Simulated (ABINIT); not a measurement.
## Calcium: heat capacity C_V against temperature, fitted and tested on a withheld row

System: Calcium, 1 Ca in the cell, space group Fm-3m. Cell as run: a = 3.909, b = 3.909, c = 3.909 Å, angles 60.0, 60.0, 60.0°, 1 atoms. From the study “Calcium (Fm-3m): phonons and their coupling to the electrons”.

Method: DFT PBE, scalar-relativistic, plane waves, PseudoDojo norm-conserving pseudopotentials (ABINIT 10.8.3). Settings shared by all rows: cutoff 28 Ha, 8×8×8 k-mesh, nonlocal form Legendre, Gaussian occupations, smearing width 0.01 Ha, 4×4×4 q-mesh, DOS mesh 14×14×14. These meshes don't fix the electron-phonon coupling of Calcium (Fm-3m): λ on the q mesh runs from 0.089 to 0.14 with the way of summing, weak coupling throughout. The base run prints -0.37 GPa, mostly the error of a finite basis; the relaxation, with a smoothed and higher cutoff, had brought the cell to rest. These are harmonic frequencies at zero temperature: anharmonic shifts and linewidths and thermal expansion are left out.

Harmonic thermodynamic functions per atom, summed over the density of states scaled to three modes an atom; melting is ignored.

Computed values, one withheld:

```
temperature (K)  heat capacity C_V (J/mol-atom/K)
              0                              0.00
             50                             11.65
            100                             20.06
            200                             23.57
            300                             24.32
            400                                 ?
            500                             24.72
            600                             24.78
            700                             24.83
            800                             24.85
            900                             24.87
           1000                             24.89
```

Choose a law, fit it, and give the withheld heat capacity C_V (temperature = 400 K).

**Law.** At high temperature the harmonic heat capacity approaches 3R as C_V = 3R (1 − Θ²/20T² + b/T⁴), a parabola in 1/T², with Θ the second-moment Debye temperature. Only rows above 0.85 × 3R are used. In symbols, C_V = c0 + c1 w + c2 w², w = 10⁴/T², with heat capacity C_V in J/mol-atom/K.

**Fit.** Least squares on 8 rows gives c0 = 24.9424, c1 = -5.6845 and c2 = 0.77965.

| temperature (K) | w | computed | fit | computed − fit |
| --- | --- | --- | --- | --- |
| 200 | 0.25 | 23.57 | 23.570 | 0.000 |
| 300 | 0.11111 | 24.32 | 24.320 | 0.000 |
| 500 | 0.04 | 24.72 | 24.716 | 0.004 |
| 600 | 0.027778 | 24.78 | 24.785 | -0.005 |
| 700 | 0.020408 | 24.83 | 24.827 | 0.003 |
| 800 | 0.015625 | 24.85 | 24.854 | -0.004 |
| 900 | 0.012346 | 24.87 | 24.872 | -0.002 |
| 1000 | 0.01 | 24.89 | 24.886 | 0.004 |

The intercept, 24.94, stands against 3R = 24.94 J/(mol K). From the linear term, Θ = √(−20 × 10⁴ c1 / c0) = 213 K.

**Prediction.** At temperature = 400 K, w = 0.0625, so the law predicts 24.590 J/mol-atom/K. The computed value is 24.59 J/mol-atom/K, within one unit of its last digit of the prediction. The row lies between fitted rows, so this is an interpolation. The miss is of the size of the rounding of the printed values.

Measured cost of this study's runs, whether or not they are used above (ABINIT, PBE, Ca, 1 atom, k-mesh 8×8×8, cutoff 28 Ha), on shared hosts:

| run | q-mesh | hardware | wall time |
| --- | --- | --- | --- |
| single point | – | 8 MPI ranks of Arm Neoverse V1 | 4.8 s |
| phonons by linear response | 4×4×4 | 8 MPI ranks of Arm Neoverse V1 | 8.6 min |
| phonon density of states | 4×4×4 | 1 thread of Arm Neoverse V1 | 0.55 s |

Each time is that of one step. Some steps read the files of earlier runs, which need not all be listed here.

[Host names and launcher messages were left out of these logs when they were recorded.]

[Logs are printed without paths, hosts, clocks, repeated set-up lines and the standing remarks that a program may print on its own settings, such as how far it seeks lower states.]

[Hosts, paths, dates, database ids (printed as entryN), source tags and the programs' standing remarks are cut or masked in the printed files.]
